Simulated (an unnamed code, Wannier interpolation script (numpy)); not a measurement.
# Strain and the Hall conductivities of TiPd

Aim: follow the Hall conductivities of TiPd as the cell is strained.

Main program and level: unnamed code; PBE, plane waves, spinors with spin–orbit coupling; Wannier interpolation.

Report form: the programs' logs are mostly left out.

## 1. Set-up

It takes space group Pm-3m (No. 221, cubic). Conventional cell: a = 3.180 Å, b = 3.180 Å, c = 3.180 Å, α = 90.00°, β = 90.00°, γ = 90.00°. Ti has 8 Pd at 2.75 Å nearest. Pd has 8 Ti at 2.75 Å nearest. Farther neighbours are not listed.

The cell is taken from the Crystallography Open Database. 

## 2. The state with spin–orbit coupling, the unnamed code

Without spin–orbit coupling the spin Hall conductivity of a non-magnetic crystal vanishes, so the run uses two-component states. It also sets the energy scale for the windows of the Wannier step. A path through the zone is solved too, as a test for the model.

input.yaml

```yaml
crystal:
  lattice:
    - [3.18, 0.0, 0.0]
    - [0.0, 3.18, 0.0]
    - [0.0, 0.0, 3.18]
  atoms:
    - { symbol: Ti, position: [0.5, 0.5, 0.5] }
    - { symbol: Pd, position: [0.0, 0.0, 0.0] }
kpoints:
  mp_grid: { grid: [7, 7, 7] }
  band_path:
    path:
      - [0.0, 0.0, 0.0]
      - [0.0, 0.5, 0.0]
      - [0.5, 0.5, 0.0]
      - [0.0, 0.0, 0.0]
      - [0.5, 0.5, 0.5]
      - [0.0, 0.5, 0.0]
    npoints: 15
scf:
  occupations: { method: fermi_dirac, width: 0.05 }
  n_extra_bands: 24
  max_iter: 120
hamiltonian:
  xc: pbe
magnetization:
  noncollinear: true
  spin_orbit: true
output:
  write_bands: true
  eigenvalues: true
checkpoint:
  write: ck
```

Run with:

```sh
$ dft run input.yaml --threads 4 --pin off --max-ram 9216MiB --backend cpu --events-out ev --progress --plain --runs-dir out
```

Wall time 5.4 s (4 threads of Intel Xeon Platinum 8488C (Sapphire Rapids), shared host); peak memory 0.56 GiB.

This step gave:

```
Fermi energy : 16.94 eV
```

The run, held to time reversal, converged; its Fermi energy lies at 16.94 eV on this program's zero.

## 3. Wannier functions

Hall sums need up to millions of k-points, far too many to solve directly. Wannier functions carry the Hamiltonian from a coarse mesh to any point. States in the frozen window are kept exactly on the mesh, and the wide outer window gives the s and p orbitals states to project on.

Trial orbitals: Ti 4s, Ti 4p, Ti 3d, Pd 5s, Pd 5p and Pd 4d (36 spinor functions). The windows are counted from the Fermi energy of the run before: outer to 39.0 eV above it, frozen to 3.0 eV.

input.yaml, the sections that differ from step 2:

```yaml
kpoints:
  mp_grid: { grid: [7, 7, 7] }
checkpoint:
  read: ck
output:
  wannier:
    kmesh: [4, 4, 4]
    projections:
      - { species: Ti, l: s, shell: 4 }
      - { species: Ti, l: p, shell: 4 }
      - { species: Ti, l: d, shell: 3 }
      - { species: Pd, l: s, shell: 5 }
      - { species: Pd, l: p, shell: 5 }
      - { species: Pd, l: d, shell: 4 }
    seedname: w
    disentanglement: { window: [9.51, 55.99], frozen_window: [9.51, 19.94] }
# crystal, scf, hamiltonian, magnetization: as in step 2
```

The job ended after 10 s (4 threads; peak memory 0.74 GiB).

The run warns that some states missed the solver's threshold; the test on the path below shows whether that reached the model.

The run wrote the overlaps, projections and energies for the next step.

## 4. Interpolation on dense meshes

The spin Berry curvature peaks sharply where spin–orbit coupling splits states near the Fermi energy, so the sum is repeated on finer meshes, and a temperature smooths the occupation step.

A script picks the subspace from the projections, lowers the spread by a short descent, and takes spin and orbital operators from the orthonormalised projections. Pairs of states closer than 0.02 eV are damped in the spin and orbital sums (the key broadening serves the optics alone). Meshes are rounded to multiples of the Wannier mesh, and the results are averaged over the point group, which imposes its zeros and equalities. The tops of the windows are set anew from the energies on the Wannier mesh. 

berry.in

```
seed = w
model = projections
fermi_energy = 16.93753
temperature = 300
threads = 4
electrons = 14
meshes = 24 24 24  52 52 52  80 80 80
reduce_mesh = true
outer_window = 9.51 54.94
frozen_window = 9.51 19.94
subspace_iterations = 15
spread_steps = 150
start = atomic
broadening = 0.1
bands_file = bands.tsv
path = 0 0 0  0 0.5 0  0.5 0.5 0  0 0 0  0.5 0.5 0.5  0 0.5 0
check_window = 1.5
```

Run with:

```sh
$ python berry.py berry.in
```

The job ended after 36 s (4 threads; peak memory 0.32 GiB; 2 min of CPU time).

Counting electrons on the dense mesh moves the Fermi energy by +37 meV from the typed one; the mesh and smearing of the self-consistent run and the miss of the model all enter. All sums of the script use the moved value.

The model follows the run's bands within 1.5 eV of the Fermi energy to 15 meV r.m.s. and 55 meV at worst, inside the 50 and 400 meV that were set as limits.

On the meshes from coarse to fine the spin Hall component z:xy at 300 K reads -71, -84 and -83 (hbar/e) S/cm. The last step changes it by about 2 %.

T = 300 K, mesh [80, 80, 80]. Table of spin Hall conductivity, z:xy = x:yz = y:zx by shift of the Fermi energy, zero at the neutral filling:

shift of the Fermi energy (eV), spin Hall conductivity, z:xy = x:yz = y:zx ((hbar/e) S/cm) and a bar from the least value:
```
    -1.50         56 #######
    -1.35        104 ########
    -1.20         95 ########
    -1.05        697 ##############################
    -0.95        628 ###########################
    -0.80        208 ############
    -0.65        213 ############
    -0.50        178 ###########
    -0.35        142 ##########
    -0.20         94 ########
    -0.05        -28 ####
     0.00        -83 ##
     0.05       -124 
     0.20       -127 
     0.35         97 ########
     0.50        218 #############
     0.65        103 ########
     0.80        -98 #
     0.95        -46 ###
     1.05        -32 ###
     1.20        -21 ####
     1.35        -32 ###
     1.50        -12 ####
```

## 5. SCF on spinors, the unnamed code

The cell is changed (axial strain +0.080, counted from the unstrained cell), and the chain is run anew.

The cell differs from the one that the last finished run ended in (a 3.180 → 3.060 Å, b 3.180 → 3.060 Å, c 3.180 → 3.434 Å).

input.yaml, the sections that differ from step 3:

```yaml
crystal:
  lattice:
    - [3.05995643, 0.0, 0.0]
    - [0.0, 3.05995643, 0.0]
    - [0.0, 0.0, 3.4344]
  atoms:
    - { symbol: Ti, position: [0.5, 0.5, 0.5] }
    - { symbol: Pd, position: [0.0, 0.0, 0.0] }
kpoints:
  mp_grid: { grid: [7, 7, 6] }
  band_path:
    path:
      - [0.0, 0.0, 0.0]
      - [0.0, 0.5, 0.0]
      - [0.5, 0.5, 0.0]
      - [0.0, 0.0, 0.0]
      - [0.0, 0.0, 0.5]
      - [0.0, 0.5, 0.5]
    npoints: 15
output:
  write_bands: true
  eigenvalues: true
checkpoint:
  write: ck
# scf, hamiltonian, magnetization: as in step 3
```

Run with:

```sh
$ dft run input.yaml --threads 4 --pin off --max-ram 9216MiB --backend cpu --events-out ev --progress --plain --runs-dir out
```

It took 6.3 s on 4 threads; peak memory 0.58 GiB.

Numbers from this step:

```yaml
fermi_energy: 16.91 eV
```

The run, held to time reversal, converged; its Fermi energy lies at 16.91 eV on this program's zero.

## 6. Overlaps and projections

The Wannier step is made anew for this run.

Trial orbitals: Ti 4s, Ti 4p, Ti 3d, Pd 5s, Pd 5p and Pd 4d (36 spinor functions). The windows are counted from the Fermi energy of the run before: outer to 39.0 eV above it, frozen to 3.0 eV.

input.yaml, the sections that differ from step 5:

```yaml
kpoints:
  mp_grid: { grid: [7, 7, 6] }
checkpoint:
  read: ck
output:
  wannier:
    kmesh: [5, 5, 4]
    projections:
      - { species: Ti, l: s, shell: 4 }
      - { species: Ti, l: p, shell: 4 }
      - { species: Ti, l: d, shell: 3 }
      - { species: Pd, l: s, shell: 5 }
      - { species: Pd, l: p, shell: 5 }
      - { species: Pd, l: d, shell: 4 }
    seedname: w
    disentanglement: { window: [9.51, 55.96], frozen_window: [9.51, 19.91] }
# crystal, scf, hamiltonian, magnetization: as in step 5
```

Run time: 15 s. Hardware: 4 threads; peak memory 0.93 GiB; 45 s of CPU time.

The run warns that some states missed the solver's threshold; the test on the path below shows whether that reached the model.

The run wrote the overlaps, projections and energies for the next step.

## 7. Interpolation on dense meshes

The script again builds its own model from the overlaps and sums it.

berry.in

```
seed = w
model = projections
fermi_energy = 16.90589
temperature = 300
threads = 4
electrons = 14
meshes = 20 20 16  45 45 36  70 70 56
reduce_mesh = true
outer_window = 9.51 55.50
frozen_window = 9.51 19.91
subspace_iterations = 15
spread_steps = 150
start = atomic
l_leaves_out = 2 5  # p shells of the metals
broadening = 0.1
bands_file = bands.tsv
path = 0 0 0  0 0.5 0  0.5 0.5 0  0 0 0  0 0 0.5  0 0.5 0.5
check_window = 1.5
```

Run with:

```sh
$ python berry.py berry.in
```

It took 61 s on 4 threads; peak memory 0.44 GiB; 2.9 min of CPU time.

Counting electrons on the dense mesh moves the Fermi energy by +22 meV from the typed one; the mesh and smearing of the self-consistent run and the miss of the model all enter. All sums of the script use the moved value.

The model follows the run's bands within 1.5 eV of the Fermi energy to 19 meV r.m.s. and 104 meV at worst, inside the 50 and 400 meV that were set as limits.

On the meshes from coarse to fine the spin Hall component z:xy at 300 K reads 156, 146 and 156 (hbar/e) S/cm. The last step changes it by about 6 %.

## 8. Self-consistent run, the unnamed code

The cell is changed (axial strain +0.040, counted from the unstrained cell), and the chain is run anew.

The cell differs from the one that the last finished run ended in (a 3.060 → 3.118 Å, b 3.060 → 3.118 Å, c 3.434 → 3.307 Å).

input.yaml, the sections that differ from step 6:

```yaml
crystal:
  lattice:
    - [3.11824655, 0.0, 0.0]
    - [0.0, 3.11824655, 0.0]
    - [0.0, 0.0, 3.3072]
  atoms:
    - { symbol: Ti, position: [0.5, 0.5, 0.5] }
    - { symbol: Pd, position: [0.0, 0.0, 0.0] }
kpoints:
  mp_grid: { grid: [7, 7, 6] }
  band_path:
    path:
      - [0.0, 0.0, 0.0]
      - [0.0, 0.5, 0.0]
      - [0.5, 0.5, 0.0]
      - [0.0, 0.0, 0.0]
      - [0.0, 0.0, 0.5]
      - [0.0, 0.5, 0.5]
    npoints: 15
output:
  write_bands: true
  eigenvalues: true
checkpoint:
  write: ck
# scf, hamiltonian, magnetization: as in step 6
```

Run with:

```sh
$ dft run input.yaml --threads 4 --pin off --max-ram 9216MiB --backend cpu --events-out ev --progress --plain --runs-dir out
```

The job ended after 5.2 s (4 threads; peak memory 0.56 GiB).

Numbers from this step:

* Fermi energy: 16.91 eV

The run, held to time reversal, converged; its Fermi energy lies at 16.91 eV on this program's zero.

## 9. Overlaps and projections

Trial orbitals: Ti 4s, Ti 4p, Ti 3d, Pd 5s, Pd 5p and Pd 4d (36 spinor functions). The windows are counted from the Fermi energy of the run before: outer to 39.0 eV above it, frozen to 3.0 eV.

input.yaml, the sections that differ from step 8:

```yaml
kpoints:
  mp_grid: { grid: [7, 7, 6] }
checkpoint:
  read: ck
output:
  wannier:
    kmesh: [5, 5, 4]
    projections:
      - { species: Ti, l: s, shell: 4 }
      - { species: Ti, l: p, shell: 4 }
      - { species: Ti, l: d, shell: 3 }
      - { species: Pd, l: s, shell: 5 }
      - { species: Pd, l: p, shell: 5 }
      - { species: Pd, l: d, shell: 4 }
    seedname: w
    disentanglement: { window: [9.51, 55.97], frozen_window: [9.51, 19.91] }
# crystal, scf, hamiltonian, magnetization: as in step 8
```

Elapsed: 15 s, on 4 threads; peak memory 0.93 GiB.

The run warns that some states missed the solver's threshold; the test on the path below shows whether that reached the model.

The run wrote the overlaps, projections and energies for the next step.

## 10. Berry-phase sums

Changes to berry.in since step 7:

```diff
@@ -2,3 +2,3 @@
 model = projections
-fermi_energy = 16.90589
+fermi_energy = 16.91426
 temperature = 300
@@ -8,3 +8,3 @@
 reduce_mesh = true
-outer_window = 9.51 55.50
+outer_window = 9.51 55.25
 frozen_window = 9.51 19.91
```

Run with:

```sh
$ python berry.py berry.in
```

Elapsed: 61 s, on 4 threads; peak memory 0.43 GiB.

Counting electrons on the dense mesh moves the Fermi energy by +37 meV from the typed one; the mesh and smearing of the self-consistent run and the miss of the model all enter. All sums of the script use the moved value.

The model follows the run's bands within 1.5 eV of the Fermi energy to 15 meV r.m.s. and 75 meV at worst, inside the 50 and 400 meV that were set as limits.

On the meshes from coarse to fine the spin Hall component z:xy at 300 K reads 148, 143 and 151 (hbar/e) S/cm. The last step changes it by about 6 %.

## 11. The runs together

```tsv
run	spin Hall conductivity ((hbar/e) S/cm)	miss along the path near the Fermi energy, r.m.s. (eV)	core-minutes
unstrained	-83	0.0154	3.4
axial strain +0.080	156	0.0191	5.5
axial strain +0.040	151	0.0148	5.4
```

The runs together, line z:xy. Table of spin Hall conductivity, z:xy by shift of the Fermi energy, zero at the neutral filling; values in (hbar/e) S/cm:

```tsv
shift of the Fermi energy (eV)	unstrained	axial strain +0.080	axial strain +0.040
-1.50	56.5	106	23.7
-1.40	89.5	17.8	-2.4
-1.35	104	-4.7	-0.7
-1.25	87.1	-7.7	8.7
-1.20	94.8	-7.1	7.7
-1.10	382	-14.5	16.4
-1.00	892	-17.8	85.8
-0.95	628	-9.6	156
-0.85	256	56.9	356
-0.75	189	236	720
-0.70	197	219	644
-0.60	206	188	228
-0.55	191	310	212
-0.45	166	390	358
-0.35	142	294	302
-0.30	129	378	263
-0.20	94.2	377	218
-0.10	24.4	217	187
-0.05	-28.1	181	169
0.00	-82.7	156	151
0.05	-124	136	129
0.10	-146	114	108
0.20	-127	75.2	22.4
0.30	-19.9	159	-93.9
0.35	96.6	210	-110
0.45	202	256	202
0.55	164	84.7	170
0.60	132	-8.3	-26.2
0.70	42.5	-32.9	-128
0.75	-42.3	-30.2	-91.7
0.85	-94.7	-116	-12.2
0.95	-45.9	-162	58.1
1.00	-37.3	-157	102
1.10	-25.4	-65.8	94.3
1.20	-21	66.2	23
1.25	-25.6	106	8.5
1.35	-32.5	108	2.9
1.40	-31.4	46.5	7
1.50	-12.2	13.6	20
```

The three components z:xy, x:yz and y:zx, in (ħ/e) S/cm:

```tsv
run	z:xy	x:yz	y:zx
unstrained	-83	-83	-83
axial strain +0.080	156	-72	-98
axial strain +0.040	151	-101	-117
```

## 12. What came out

* spin Hall conductivity z:xy, unstrained: -83 (hbar/e) S/cm
* spin Hall conductivity z:xy, axial strain +0.080: 156 (hbar/e) S/cm
* spin Hall conductivity z:xy, axial strain +0.040: 151 (hbar/e) S/cm

What this shows: The component that moves most, z:xy, spans -83 to 156 (ħ/e) S/cm over the 3 runs whose values stand. Atoms moved with the cell and were not relaxed. The key l_leaves_out is set in some of the runs alone, so the orbital Hall values in their logs rest on different operators. Axial strain changes the main axis by the stated share at fixed volume. Only the intrinsic part is computed; wherever there are carriers, scattering adds side-jump and skew parts of either sign.

[Logs and program files are shortened in this print: banners, set-up blocks, solver, clock and traceback lines can be left out without a mark of their own.]

[Logs are printed without paths, hosts, clocks, repeated set-up lines and the standing remarks that a program may print on its own settings, such as how far it seeks lower states.]

[Hosts, paths, dates, database ids (printed as entryN), source tags and the programs' standing remarks are cut or masked in the printed files.]

[Where a cell is said to come from a database of computed structures, the database is the Materials Project.]

[Lattice constants of own cells that a recipe calls measured were typed without a cited source.]
